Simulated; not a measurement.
# H_S in MgSc2S4 (Fd-3m), charge +1, part 2 of 2

Aim: the structure, spin and electronic states of H_S in MgSc2S4 (Fd-3m) with charge +1. The model is a cell of 56 host atoms with 1 S taken out and 1 H put in.

Plane-wave PAW DFT, PBEsol; relaxation and single points of a defect supercell at fixed charge in a uniform background.

So far: Set-up; Geometry, PBEsol.

**3. Single point on the relaxed structure**

Level of this step: plane-wave PAW DFT, PBEsol; single point of a charged defect supercell on the structure relaxed with PBEsol.

Defect states can disperse in a cell of this size, so the energy is taken again at a 2×2×2 shifted mesh, on the relaxed structure. This run also reports how far each state near the gap is spread.

The sampling is now a 2×2×2 shifted mesh.

Contents of qp1.point/input.yaml:

```yaml
crystal:
  checkpoint: "../qp1.relax.run"
  host: checkpoint
total_charge: 1
basis:
  ecutwfc: 420
  xc_grid: 2
hamiltonian:
  xc: pbesol
kpoints:
  mp_grid: { grid: [2, 2, 2], shift: [0.5, 0.5, 0.5] }
scf:
  occupations: { method: fermi_dirac, width: 0.01 }
  max_iter: 60
output:
  forces: true
  eigenvalues: true
  charged_corrections:
    epsilon: 6.61
    static_epsilon: 15.67
    defect_position: [0.383083, 0.616917, 0.616917]
  eigenstates: { localisation: true }
  populations: true
  band_densities: [{ bands: [v1, v1] }, { bands: [c1, c1] }]
  write_density: true
  write_potential: true
  volumetric_format: npy
  elf: true
checkpoint:
  read: "../qp1.relax.run"
  write: "../qp1.point.run"
  compress: false
  write_wavefunctions: false
  write_every: 100000
```

Command:

```bash
$ dft run input.yaml --threads 4 --pin off --max-ram 7536MiB --backend cpu --events-out ev --progress --plain --runs-dir out
```

Numbers of over 12 decimals in the logs are rounded to 6 here.

What it wrote:

```text
[...]
crystal.checkpoint: the structure is that of <dir>, a `relax` run, at its step 10: its result, under pbesol at a charge of 1 e; 56 atoms read, 0 with a starting moment; crystal.structure_sha256 for this input is
[...]
Crystal: 56 atoms, lattice volume = 1184.527 Å³
Basis set: ecut = 420 eV, 23031 PW (Γ), exchange–correlation on 144×144×144 points (8 copies of the dense FFT grid, shifted against one another)
Bands: 277, of which v1, the nominal top of the filled ones, is band 221 counted from 1 (220 counted from 0)
Symmetry: 1 space group operations
[...]
k-points: 4 of 8 (time reversal used)
[...]
Stability of the state it starts from, as read at its close in the unpolarized treatment: not read negative (Ritz values of 1 − χ₀K, real part plus size of imaginary part, from 1.0 to 1.4, by its mixing steps under no symmetry)
[...]
iter 1 solved again at ethr=1.15e-6 eV; its pass at ethr=3.10e-3 eV (dr2=5.08e-3 eV) is discarded
[...]
SCF iter   7: F=-76632.088003 eV  HF=-76632.088003 eV  |F-HF|=1.48e-8  |Δ(HF+E_count)|=   4.63e-8  Δρ=1.39e-6  dr2=4.33e-8  ethr=2.26e-11  ⟨swp⟩=10.0  Hψ=6548  notcnv=0
SCF 1 converged in 7 iterations: F = -76632.088003 eV  dr2 = 4.33e-8
[...]
SCF converged after 7 iterations
Free energy (F): -76632.088003 eV
[...]
Internal energy: -76632.088003 eV  (E = F + TS)
E sigma→0 (E₀):  -76632.088003 eV
Fermi energy:    6.598770 eV
[...]
--- Forces (eV/Å), atoms counted from 1 ---
  atom   1  Mg    -0.00205584    -0.00215099    -0.00213622
  atom   2  Mg     0.00524772     0.00035160    -0.00348006
  [... 3 atoms left out ...]
  atom   6  Mg    -0.00075430     0.00402021    -0.00021766
  [... 5 atoms left out ...]
  atom  12  Sc     0.04136193    -0.02250446    -0.02678942
  atom  13  Sc     0.02015524     0.01217733     0.01166228
  [... 4 atoms left out ...]
  atom  18  Sc     0.02725162     0.01259192     0.00537111
  [... 7 atoms left out ...]
  atom  26  H      0.00368474     0.00016118     0.00115076
  [... 2 atoms left out ...]
  atom  29  S      0.00585964    -0.02375714     0.00305757
  atom  30  S      0.00449731     0.01376193    -0.02766800
  [... 9 atoms left out ...]
  atom  40  S     -0.01000131    -0.00534411    -0.00251666
  atom  41  S     -0.00839352    -0.01992386    -0.01797055
  [... 13 atoms left out ...]
  atom  55  S     -0.00766713    -0.00096950     0.00011999
  [... 1 atom left out ...]
  max |Σ_I F_I| component: 2.91e-5 eV/Å
--- Charged-cell corrections in eV (Makov–Payne, q = +1.000 e, ε = 6.610 of the electrons, 15.670 with the ions) ---
[...]
E_corr1          = +0.292086  (monopole, q²α_M/2εL)
  F Makov-Payne    = n/a  (the rows are of the electrons' constant alone; dft place-levels tells what screens the charge)
[...]
--- Band table (eV) ---
[...]
[... further k-points left out ...]
--- Löwdin populations: 56 sites ---
  site symbol       q [e]
     0     Mg      8.5517
     1     Mg      8.5552
  [... 3 atoms left out ...]
     5     Mg      8.5763
  [... 5 atoms left out ...]
    11     Sc     10.1617
    12     Sc     10.1640
  [... 4 atoms left out ...]
    17     Sc     10.1637
  [... 7 atoms left out ...]
    25      H      1.4778
  [... 2 atoms left out ...]
    28      S      6.6983
    29      S      6.6981
  [... 9 atoms left out ...]
    39      S      6.6922
    40      S      6.6914
  [... 13 atoms left out ...]
    54      S      6.6923
  [... 1 atom left out ...]
  spilling = 0.004873 (of n_electrons = 442.000000)
--- Band densities, each state counted as filled ---
  window                                       electrons  max residual (eV)  cut levels
  bands: [v1, v1]                               2.000000             1.6e-9           1
  bands: [c1, c1]                               2.000000             1.8e-4           0
```

It took 85 s on 4 threads of Arm Neoverse V2, shared host; peak memory 5.2 GiB.

Reading the cycles: dr2 is the Hartree energy of the density residual (eV), the measure of convergence; HF is the Harris–Foulkes estimate of the energy, which meets the free energy F at convergence.

Under PBEsol at a 2×2×2 shifted mesh the largest force component on this structure is 0.04 eV/Å.

From eigenstates.tsv, first k-point; energies on the run's zero. The participation number counts the atoms that a state is spread over, of 56; bands count from 0.

| spin | band | energy (eV) | occupation | participation | largest share on | share |
| --- | --- | --- | --- | --- | --- | --- |
| both | 215 | 5.098 | 2.00 | 32.6 | S38 | 0.07 |
| both | 216 | 5.254 | 2.00 | 34.6 | S35 | 0.05 |
| both | 217 | 5.320 | 2.00 | 26.2 | S31 | 0.09 |
| both | 218 | 5.367 | 2.00 | 29.8 | S29 | 0.07 |
| both | 219 | 5.604 | 2.00 | 32.5 | S32 | 0.06 |
| both | 220 | 5.608 | 2.00 | 30.7 | S32 | 0.06 |
| both | 221 | 7.634 | 0.00 | 36.3 | Sc12 | 0.05 |
| both | 222 | 7.711 | 0.00 | 27.1 | Sc17 | 0.07 |
| both | 223 | 7.734 | 0.00 | 28.7 | Sc20 | 0.06 |
| both | 224 | 7.886 | 0.00 | 27.9 | Sc16 | 0.07 |
| both | 225 | 7.920 | 0.00 | 31.0 | Sc23 | 0.05 |

Under PBEsol at the first k-point of a 2×2×2 shifted mesh, the highest filled state is spread over 31 of 56 atoms, and the lowest empty one, 2.03 eV above it, is spread over 36 of 56 atoms.

Löwdin populations of the atoms near the centre, and their excess over far atoms of the same element, which can also hold differences between inequivalent host sites (the log counts sites from 0):

| atom | distance from the centre (Å) | electrons | excess |
| --- | --- | --- | --- |
| H26 | 0.03 | 1.478 | - |
| Mg6 | 2.10 | 8.576 | 0.023 |
| Sc12 | 2.64 | 10.162 | 0.004 |
| Sc18 | 2.67 | 10.164 | 0.006 |
| Sc13 | 2.68 | 10.164 | 0.006 |
| S41 | 3.42 | 6.691 | 0.000 |
| S55 | 3.42 | 6.692 | 0.001 |
| S40 | 3.42 | 6.692 | 0.001 |

Smooth density of the highest filled band in the ac plane at fractional y = 0.617, through the centre, with atoms of Sc and H and S within 0.45 Å of it.

Ten even steps from '0' (0.00 × 1e-2 Å⁻³) to '9' (1.18 × 1e-2 Å⁻³), each cell a mean:
```
001243100000000001111000000000
012476300000000012453100001000
134124200000000013433200012100
147522100000000025522100001100
124431000000000024642000000000
001110000000000012210000011100
000000000000000001000000256410
000000000000000001110001379720
000000000000000001122111332210
000000000000000000012111342100
000000000000000000000001233200
000000000000000000110000011000
000112110000000001343100000000
012345311010000001375200000000
024435410012000133023100000000
025522200023100257410000000000
013442100002100123310000000000
001111000001100000000000000000
000000000111110000000000112221
100000012442321000000001247863
101210014861221000000001453574
101210013651110000000001584453
000000001221000000000001378642
000011000000000000000000133210
```
Columns run along a (10.6 Å), rows up along c (10.6 Å). Atoms in or near the plane, at fractional coordinates: Sc at (0.12, 0.12), Sc at (0.63, 0.63), Sc at (0.37, 0.36), Sc at (0.88, 0.88), H at (0.38, 0.62), S at (0.88, 0.12), S at (0.37, 0.13), S at (0.87, 0.63), S at (0.12, 0.88), S at (0.61, 0.39), S at (0.13, 0.37), S at (0.63, 0.87).

Smooth density of the lowest empty band in the ac plane at fractional y = 0.617, through the centre, with atoms of Sc and H and S within 0.45 Å of it.

Ten steps, logarithmic in the rise over the least value, from '_' (0.00 × 1e-2 Å⁻³) to '@' (4.89 × 1e-2 Å⁻³), each cell a mean:
```
--::....::--::..______..::----------::..__::--==++==::==++==
::....::::::..________....::::--======::::----++**####%%##==
....::....::..________........::--====::::------++%%@@@@##::
--::::..--==--::........________..::::..::......==%%%%%%**==
--::....--==--::::......________..::::::......::==++==****++
::..____::::::::::::....____....::----....::::::::..::====--
..______..::::::::::..........::==++==::----::::....::----::
________......................::==**####**==::....::::::..__
......__..............::::....::--##@@@@%%==::::--::..--::..
::::....__________....::::::::--++%%@@%%%%**==----::--++==--
--::::..________........::::----++****==++++==--::..--======
------::..____..::::....::----------::::====--::____..------
--------..__..::--------====--::....::----::..______..::::--
----====--..::--==******%%**==::..::::::::__________....::::
..::====::::::::==**%%@@@@**::..::::..::::....______........
__..::::..::......++%%@@%%++------::::====--::......________
..::----::....::--++****##**==--::....--------::::..________
::------....::::::--::--====--::..____::::----::::::..____..
--==++==..::--::....::------::..______..::::::----::..__..::
==++####****==..__..::----..__________....::::----==::..::--
::--##@@@@**::....::::::::::....______..........::--::::--::
::++%%@@%%##++----::::==++==--::::....__________..::........
--++##**++**++==--....--======--::::..________..::--::....::
--==--::::====--::____::----------::..______..------::..::--
```
Columns run along a (10.6 Å), rows up along c (10.6 Å). Atoms in or near the plane, at fractional coordinates: Sc at (0.12, 0.12), Sc at (0.63, 0.63), Sc at (0.37, 0.36), Sc at (0.88, 0.88), H at (0.38, 0.62), S at (0.88, 0.12), S at (0.37, 0.13), S at (0.87, 0.63), S at (0.12, 0.88), S at (0.61, 0.39), S at (0.13, 0.37), S at (0.63, 0.87).

Electrostatic potential energy in the ac plane at fractional y = 0.617, through the centre, with atoms of Sc and H and S within 0.45 Å of it. With pseudopotentials it is smooth inside the atoms' cores, unlike the true potential.

Values in eV, 13 rows by 16 columns, each cell a mean:
```
  6  -7 -10   7  11  11  10   8   7   1  -4   7   6  -9 -14   1
  0 -27 -28  -3  10  10  10  10   6 -24 -28  -8   0 -33 -40 -11
  8  -4  -7   6   7   8  10  11   9  -6 -14   2   5  -8 -13   2
 11  11   9   7   5   7  10  10   7  -1  -6   3   7  -2  -2   8
 10  11  10   9   8   4 -11   8   1 -29 -39 -13   0 -27 -27   0
  8   9  10  10  10   7   0   9   4 -15 -23  -4   5 -11 -12   4
  7   7   8  10   9   5   4   7   8   1   1   8  10  10   9   7
  7 -13 -22  -3   1 -23 -27  -3  -2 -26 -25   3  11  11  10   9
  7 -18 -26  -7  -1 -30 -35  -6   2 -19 -17   5   9  10  11  11
  9   4   1   7   7   0  -1   6  10   9   8   8   8   9  10  11
  3 -17 -22  -1   4 -17 -18   4  11  11  10   9   8  -7 -15   2
 -1 -33 -39  -8   1 -25 -26   1   9  10  11  11   7 -24 -27 -10
  6  -3  -5   5   9   5   3   7   7   9  10  11   9   0  -5   5
```
Columns run along a (10.6 Å; values clipped at the 3rd and 97th percentile), rows up along c (10.6 Å). Atoms in or near the plane, at fractional coordinates: Sc at (0.12, 0.12), Sc at (0.63, 0.63), Sc at (0.37, 0.36), Sc at (0.88, 0.88), H at (0.38, 0.62), S at (0.88, 0.12), S at (0.37, 0.13), S at (0.87, 0.63), S at (0.12, 0.88), S at (0.61, 0.39), S at (0.13, 0.37), S at (0.63, 0.87).

From the caveats of place-levels on the PBEsol run of this state at a 2×2×2 shifted mesh, each cut to its opening words:

- charge +1: it parts from the run at its places by a charge that spreads by about 4.2 Å along one vector (1.8 Å or more is wide), by its potential at epsilon 6.61, taken [...]

**4. Results**

```yaml
charge: +1
total_moment: none, the run has no spin polarisation
energy_gained_in_the_first_finished_relaxation_of_this_state_as_set_up: 0.68 eV, from the randomly displaced start
largest_displacement_from_the_ideal_sites: 0.33 Å
neighbours_of_h26: Mg 2.10, Sc 2.63, Sc 2.68, Sc 2.70, S 3.42, S 3.43, S 3.44 Å
move_of_h26_off_its_site: 0.03 Å
highest_filled_state_at_the_first_k_point: spread over 31 of 56 atoms
lowest_empty_state_at_the_first_k_point: 2.03 eV above it, spread over 36 of 56 atoms
```

At charge +1 the cell relaxes by 0.68 eV from its start (a figure that depends in part on that start) in its first finished relaxation; after the last one (PBEsol) atoms stand up to 0.33 Å from the ideal sites; at the first k-point the highest filled state is spread over 31 of 56 atoms and the lowest empty one lies 2.03 eV above it. place-levels (PBEsol) holds charge +1 at 0 μB, and puts (+2/+1) at 0.00 eV (with band filling) and (+1/0) at 1.47 eV (with band filling) (no change of the lowest state) above the valence top, with a gap of 1.46 eV. The energy fell by 0.677 eV from the randomly displaced start; against the sites as typed, Mg6 ends farthest off, by 0.33 Å, once the mean shift is taken out. Against a neutral run at the same places, place-levels reads the difference in charge as wide (4.22 Å where it is widest against the cell, wide from 1.83 Å); the carrier so read can be that of either run. What this leaves open: PBEsol makes the gap too small and tends to spread out bound carriers.

[Logs are printed without paths, hosts, clocks, repeated set-up lines and the standing remarks that a program may print on its own settings, such as how far it seeks lower states.]

[Hosts, paths, dates, database ids (printed as entryN), source tags and the programs' standing remarks are cut or masked in the printed files.]

[A defect's name tells the site on which it was built; relaxed atoms can leave that site.]

[For some hosts the program warned that the k-mesh of the response run may be too coarse for force constants and the static dielectric constant; such warnings are not shown here.]
